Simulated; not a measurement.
# MgF2 (P4_2/mnm): Li_i (void), q = +1, part 2 of 2

Wanted: the geometry of Li_i (void) at charge +1 in MgF2 (P4_2/mnm), and the states that it brings. We take a cell of 72 host atoms with 1 Li put in.

Plane-wave PAW DFT, PBEsol; relaxation and single points of a defect supercell at fixed charge in a uniform background.

So far: Starting point; Relaxation, PBEsol.

**3. Levels and charges at this geometry**

Level of this step: plane-wave PAW DFT, PBEsol; single point of a charged defect supercell on the structure relaxed with PBEsol; PAW set soft_1.

Defect states can disperse in a cell of this size, so the energy is taken again at a 2×2×2 shifted mesh, on the relaxed structure. This run also reports how far each state near the gap is spread.

The sampling is now a 2×2×2 shifted mesh.

File qp1.point/input.yaml:

```yaml
crystal:
  checkpoint: "../qp1.relax.run"
  host: checkpoint
total_charge: 1
basis:
  ecutwfc: 420
  xc_grid: 2
hamiltonian:
  xc: pbesol
  pseudopotentials: { kind: paw, paw: { folder: soft_1 }, xc_functional: pbe }
kpoints:
  mp_grid: { grid: [2, 2, 2], shift: [0.5, 0.5, 0.5] }
scf:
  occupations: { method: fermi_dirac, width: 0.01 }
  max_iter: 100
output:
  forces: true
  eigenvalues: true
  charged_corrections:
    epsilon: [2.03, 2.03, 2.06]
    static_epsilon: [5.73, 5.73, 4.84]
    defect_position: [0.0, 0.25, 0.25]
  eigenstates: { localisation: true }
  populations: true
  band_densities: [{ bands: [v1, v1] }, { bands: [c1, c1] }]
  write_density: true
  write_potential: true
  volumetric_format: npy
  elf: true
checkpoint:
  read: "../qp1.relax.run"
  write: "../qp1.point.run"
  compress: false
  write_wavefunctions: false
  write_every: 100000
```

Run with:

```sh
$ dft run input.yaml --threads 4 --pin off --max-ram 7536MiB --backend cpu --events-out ev --progress --plain --runs-dir out
```

Numbers of over 12 decimals in the logs are rounded to 6 here.

Output:

```text
[...]
crystal.checkpoint: the structure is that of <dir>, a `relax` run, at its step 10: its result, under pbesol at a charge of 1 e; 73 atoms read, 0 with a starting moment; crystal.structure_sha256 for this input is
[...]
Crystal: 73 atoms, lattice volume = 791.292 Å³
Basis set: ecut = 420 eV, 15483 PW (Γ), exchange–correlation on 128×128×128 points (8 copies of the dense FFT grid, shifted against one another)
Bands: 362, of which v1, the nominal top of the filled ones, is band 289 counted from 1 (288 counted from 0)
Symmetry: 1 space group operations
[...]
k-points: 4 of 8 (time reversal used)
[...]
Stability of the state it starts from, as read at its close in the unpolarized treatment: not read negative (Ritz values of 1 − χ₀K, real part plus size of imaginary part, from 1.0 to 1.2, by its mixing steps under no symmetry)
[...]
iter 1 solved again at ethr=3.91e-8 eV; its pass at ethr=3.10e-3 eV (dr2=2.26e-4 eV) is discarded
[...]
SCF iter   3: F=-84641.522673 eV  HF=-84641.522673 eV  |F-HF|=6.26e-9  |Δ(HF+E_count)|=   5.00e-7  Δρ=2.16e-6  dr2=1.74e-8  ethr=1.73e-11  ⟨swp⟩=11.0  Hψ=9267  notcnv=0
SCF 1 converged in 3 iterations: F = -84641.522673 eV  dr2 = 1.74e-8
[...]
SCF converged after 3 iterations
Free energy (F): -84641.522673 eV
[...]
Internal energy: -84641.522673 eV  (E = F + TS)
E sigma→0 (E₀):  -84641.522673 eV
Fermi energy:    5.986206 eV
[...]
--- Forces (eV/Å), atoms counted from 1 ---
  atom   1  Mg    -0.00465242     0.00086691     0.00705373
  atom   2  Mg    -0.00047697     0.00140720    -0.00062362
  [... 3 atoms left out ...]
  atom   6  F      0.01010603     0.01359656    -0.00401329
  [... 4 atoms left out ...]
  atom  11  F     -0.00072208    -0.00051785     0.00211062
  atom  12  F      0.00083094     0.00480940     0.00806531
  [... 13 atoms left out ...]
  atom  26  Mg    -0.00122829    -0.00624405    -0.00434922
  [... 10 atoms left out ...]
  atom  37  Mg     0.00486549    -0.00005625     0.00810912
  [... 2 atoms left out ...]
  atom  40  F     -0.00746116    -0.01454223    -0.00588768
  [... 4 atoms left out ...]
  atom  45  F      0.00044825     0.00132309     0.00297127
  atom  46  F      0.00046860    -0.00588914     0.00911131
  [... 26 atoms left out ...]
  atom  73  Li    -0.00200928     0.00065378    -0.00537489
  max |Σ_I F_I| component: 8.41e-6 eV/Å
[...]
F Makov-Payne    = n/a  (the rows are of the electrons' constant alone; dft place-levels tells what screens the charge)
[...]
--- Band table (eV) ---
[...]
[... further k-points left out ...]
--- Löwdin populations: 73 sites ---
  site symbol       q [e]
     0     Mg      8.3409
     1     Mg      8.3410
  [... 3 atoms left out ...]
     5      F      7.7578
  [... 4 atoms left out ...]
    10      F      7.7577
    11      F      7.7578
  [... 13 atoms left out ...]
    25     Mg      8.3428
  [... 10 atoms left out ...]
    36     Mg      8.3409
  [... 2 atoms left out ...]
    39      F      7.7578
  [... 4 atoms left out ...]
    44      F      7.7577
    45      F      7.7578
  [... 26 atoms left out ...]
    72     Li      2.2506
  spilling = 0.004313 (of n_electrons = 578.000000)
--- Band densities, each state counted as filled ---
  window                                       electrons  max residual (eV)  cut levels
  bands: [v1, v1]                               2.000000            8.6e-10           0
  bands: [c1, c1]                               2.000000             2.6e-4           0
```

Elapsed: 83 s, on 4 threads of Arm Neoverse V1, shared host; peak memory 4.9 GiB; 5.4 min of CPU time.

Under PBEsol at a 2×2×2 shifted mesh the largest force component on this structure is 0.01 eV/Å.

States next to the filling edge at the first k-point, on the run's own zero (eigenstates.tsv). The participation number counts the atoms that a state is spread over, of 73; bands count from 0.

| spin | band | energy (eV) | occupation | participation | largest share on | share |
| --- | --- | --- | --- | --- | --- | --- |
| both | 283 | 1.920 | 2.00 | 25.6 | F16 | 0.09 |
| both | 284 | 1.954 | 2.00 | 33.6 | F59 | 0.05 |
| both | 285 | 2.011 | 2.00 | 25.7 | F22 | 0.08 |
| both | 286 | 2.017 | 2.00 | 22.8 | F34 | 0.09 |
| both | 287 | 2.050 | 2.00 | 27.3 | F70 | 0.06 |
| both | 288 | 2.225 | 2.00 | 32.1 | F72 | 0.06 |
| both | 289 | 9.746 | 0.00 | 71.1 | F29 | 0.02 |
| both | 290 | 10.949 | 0.00 | 60.0 | F46 | 0.03 |
| both | 291 | 10.983 | 0.00 | 61.5 | F30 | 0.03 |
| both | 292 | 11.060 | 0.00 | 66.5 | F12 | 0.02 |
| both | 293 | 11.962 | 0.00 | 68.7 | F65 | 0.02 |

Under PBEsol at the first k-point of a 2×2×2 shifted mesh, the highest filled state is spread over 32 of 73 atoms, and the lowest empty one, 7.52 eV above it, is spread over 71 of 73 atoms.

Löwdin populations of the atoms near the centre, and their excess over far atoms of the same element, which can also hold differences between inequivalent host sites (the log counts sites from 0):

| atom | distance from the centre (Å) | electrons | excess |
| --- | --- | --- | --- |
| Li73 | 0.77 | 2.251 | - |
| F40 | 1.64 | 7.758 | -0.017 |
| F6 | 1.64 | 7.758 | -0.017 |
| F45 | 1.94 | 7.758 | -0.017 |
| F11 | 1.96 | 7.758 | -0.017 |
| Mg37 | 2.52 | 8.341 | -0.001 |
| Mg1 | 2.54 | 8.341 | -0.001 |
| F46 | 2.63 | 7.758 | -0.017 |

Smooth density of the highest filled band in the ac plane at fractional y = 0.250, through the centre, with atoms of Mg and Li within 0.45 Å of it.

Ten steps, logarithmic in the rise over the least value, from '_' (-0.03 × 1e-3 Å⁻³) to '@' (2.75 × 1e-3 Å⁻³), each cell a mean:
```
--++##%%%%==::==##@@%%**==--++##@@%%**::::**%%%%**==
::::==++++--..::++**++==::::--==****==::::==++++==::
====----::::....::----++++++++==----::....::::--====
++++==--::......::__--##******==--::........__--****
++++----::......::..--********==--::..........--++++
------====::..::--==========----====--....--====----
::==**##**==::--**%%##++--::==**%%##++::::++####++--
==++%%@@%%==::==%%@@@@##==--++%%@@@@**::--##@@@@##++
==++%%@@%%==::==##@@@@##==--++%%@@%%**----##%%%%##++
--==**##**--::--**##**++--::--++####++::::++****++--
..::--==--::..::--==--------------==--..::--==--::::
--::..::::..::......::++++++==::..::....::......----
----::::....::::::::--++======--::::::::::......----
--::::::::....::--====----------====::....::::::::--
::::::----::..::++##**++--::--++##**==::..::--::::::
::::------::..--##%%%%**==--==##%%%%++::..--==--::..
::::::----::..--**%%##**----==**%%##++::..::----::::
::::::::::....::==++++==::::--==++++--....::::::::::
----::::......::::----========------::..........::--
--::::::....::::....::++++++++::::::..::::......----
::::..--::::::..::::::========::::::::..::::::::::::
::--==++++--..::==++++--::::::==++++==::::==++++==::
--++##%%##==::==##%%%%**----==##%%%%++::::**%%%%**==
==**%%@@%%++::==%%@@@@##++==++%%@@@@**----##@@@@##++
```
Columns run along a (9.3 Å), rows up along c (9.2 Å). Atoms in or near the plane, at fractional coordinates: Mg at (0.26, 0.16), Mg at (0.26, 0.50), Mg at (0.25, 0.83), Mg at (0.74, 0.16), Mg at (0.74, 0.50), Mg at (0.75, 0.83), Li at (0.00, 0.33).

Smooth density of the lowest empty band in the ac plane at fractional y = 0.250, through the centre, with atoms of Mg and Li within 0.45 Å of it.

Ten steps, logarithmic in the rise over the least value, from '_' (0.83 × 1e-3 Å⁻³) to '@' (4.67 × 1e-3 Å⁻³), each cell a mean:
```
%%%%##++++**####**++**##%%%%%%##++++**####++==**##%%
%%%%%%####%%%%########%%%%%%%%##########%%%%####%%%%
%%%%%%%%%%##****##%%%%%%%%%%%%%%%%%%##****%%%%%%%%%%
%%%%%%@@%%##@@%%##%%%%%%%%%%%%%%%%%%##@@%%##@@@@%%%%
%%%%%%@@%%##%%####%%%%%%%%%%%%%%%%%%##%%####@@%%%%%%
%%%%%%%%%%######%%%%%%%%%%%%%%%%%%%%######%%%%%%%%%%
%%%%##****##%%####**####%%%%%%##****##%%%%##**##%%%%
%%%%##==--**####++--++##%%%%%%##++==**####==..++##%%
@@%%##++++######**++**##%%%%%%##++++**####**==**##%%
@@%%%%%%%%%%%%########%%%%%%%%%%########%%%%%%%%%%%%
%%%%@@@@@@%%######%%%%%%%%%%%%%%%%%%######@@@@@@%%%%
%%%%@@@@@@%%@@@@##%%@@%%%%%%%%%%@@%%%%@@%%@@@@@@@@%%
%%%%@@@@@@%%%%%%##@@@@%%%%%%%%%%@@%%##%%%%@@@@@@%%%%
##%%%%@@@@@@%%##%%%%%%%%%%%%%%%%%%%%%%##%%@@@@@@%%%%
==++##%%%%%%%%%%##**##%%%%%%%%##****##%%@@%%%%##**==
@@**++**####%%##++..++##%%%%%%##==--**%%%%##****==%%
##==**####%%%%##**==**##%%%%%%##++++##%%%%%%####++**
**##%%%%@@@@%%%%%%####%%%%%%%%%%####%%%%@@@@%%%%##**
%%%%%%@@@@@@######%%%%%%%%%%%%%%%%%%####%%@@@@@@%%%%
%%%%@@@@@@%%@@@@##%%@@%%%%%%%%%%@@%%%%@@%%@@@@@@@@%%
%%%%@@@@@@%%%%%%##%%@@%%%%%%%%%%@@%%##@@%%@@@@@@@@%%
@@%%%%%%@@%%######%%%%%%%%%%%%%%%%%%######%%@@%%%%%%
@@%%########%%####**##%%%%%%%%########%%%%##**##%%%%
%%%%##==--**####++--++##%%%%%%##++==**####==__++##%%
```
Columns run along a (9.3 Å), rows up along c (9.2 Å). Atoms in or near the plane, at fractional coordinates: Mg at (0.26, 0.16), Mg at (0.26, 0.50), Mg at (0.25, 0.83), Mg at (0.74, 0.16), Mg at (0.74, 0.50), Mg at (0.75, 0.83), Li at (0.00, 0.33).

Electrostatic potential energy in the ac plane at fractional y = 0.250, through the centre, with atoms of Mg and Li within 0.45 Å of it. With pseudopotentials it is smooth inside the atoms' cores, unlike the true potential.

Ten even steps from '0' (-72 eV) to '9' (11 eV), each cell a mean:
```
99999999999999999999999999
99999888899999999988899999
99998523799999999852379999
99997200489999999720058999
99998301589999999830168999
99999756899999999875689999
99999989999999999998999999
99999999999999999999999999
99999999999999999999999999
99999888899999999987899999
99998622689999999842479999
99998300389999999610068999
99998511489999999720279999
99999866899999999876789999
67999999999999999998999987
46899999999999999999999985
57899999999999999999999986
88999888899999999988899998
99998633689999999853479999
99998300389999999610068999
99998400489999999720169999
99999755799999999865689999
99999988999999999998999999
99999999999999999999999999
```
Columns run along a (9.3 Å; values clipped at the 3rd and 97th percentile), rows up along c (9.2 Å). Atoms in or near the plane, at fractional coordinates: Mg at (0.26, 0.16), Mg at (0.26, 0.50), Mg at (0.25, 0.83), Mg at (0.74, 0.16), Mg at (0.74, 0.50), Mg at (0.75, 0.83), Li at (0.00, 0.33).

From the caveats of place-levels on the PBEsol run of this state at a 2×2×2 shifted mesh, each cut to its opening words:

- charge +1: it parts from the run at its places by a charge that spreads by about 4 Å along one vector (1.6 Å or more is wide), by its potential at epsilon [2.03, 2.03, [...]
- charge +1: its displacements don't fall off away from the defect: farther atoms stand 0.033 Å off the host's places

**4. What came out**

* charge: +1
* total moment: none, the run has no spin polarisation
* energy gained in the first finished relaxation of this state as set up: 1.99 eV, from the start as set up
* largest displacement from the places given at the start: 0.76 Å
* neighbours of Li73: F 1.79, F 1.79, F 2.06, F 2.06, F 2.06, F 2.06 Å
* highest filled state at the first k-point: spread over 32 of 73 atoms
* lowest empty state at the first k-point: 7.52 eV above it, spread over 71 of 73 atoms

What this shows: At charge +1 the cell relaxes by 1.99 eV from its start (a figure that depends in part on that start) in its first finished relaxation; after the last one (PBEsol) atoms stand up to 0.76 Å from the places given at the start; at the first k-point the highest filled state is spread over 32 of 73 atoms and the lowest empty one lies 7.52 eV above it. place-levels (PBEsol) holds charge +1 at 0 μB, and puts (+1/0) at 6.93 eV (with band filling) above the valence top, with a gap of 6.89 eV. The energy fell by 1.990 eV from the randomly displaced start; against the sites as typed, Li73 ends farthest off, by 0.76 Å, once the mean shift is taken out. Li73 ends 0.77 Å from where it was put, so the defect's name tells the start alone. Against a neutral run at the same places, place-levels reads the difference in charge as wide (3.97 Å where it is widest against the cell, wide from 1.61 Å); the carrier so read can be that of either run. Limits: PBEsol makes the gap too small and tends to spread out bound carriers.

[Logs are printed without paths, hosts, clocks, repeated set-up lines and the standing remarks that a program may print on its own settings, such as how far it seeks lower states.]

[Hosts, paths, dates, database ids (printed as entryN), source tags and the programs' standing remarks are cut or masked in the printed files.]

[A defect's name tells the site on which it was built; relaxed atoms can leave that site.]

[For some hosts the program warned that the k-mesh of the response run may be too coarse for force constants and the static dielectric constant; such warnings are not shown here.]
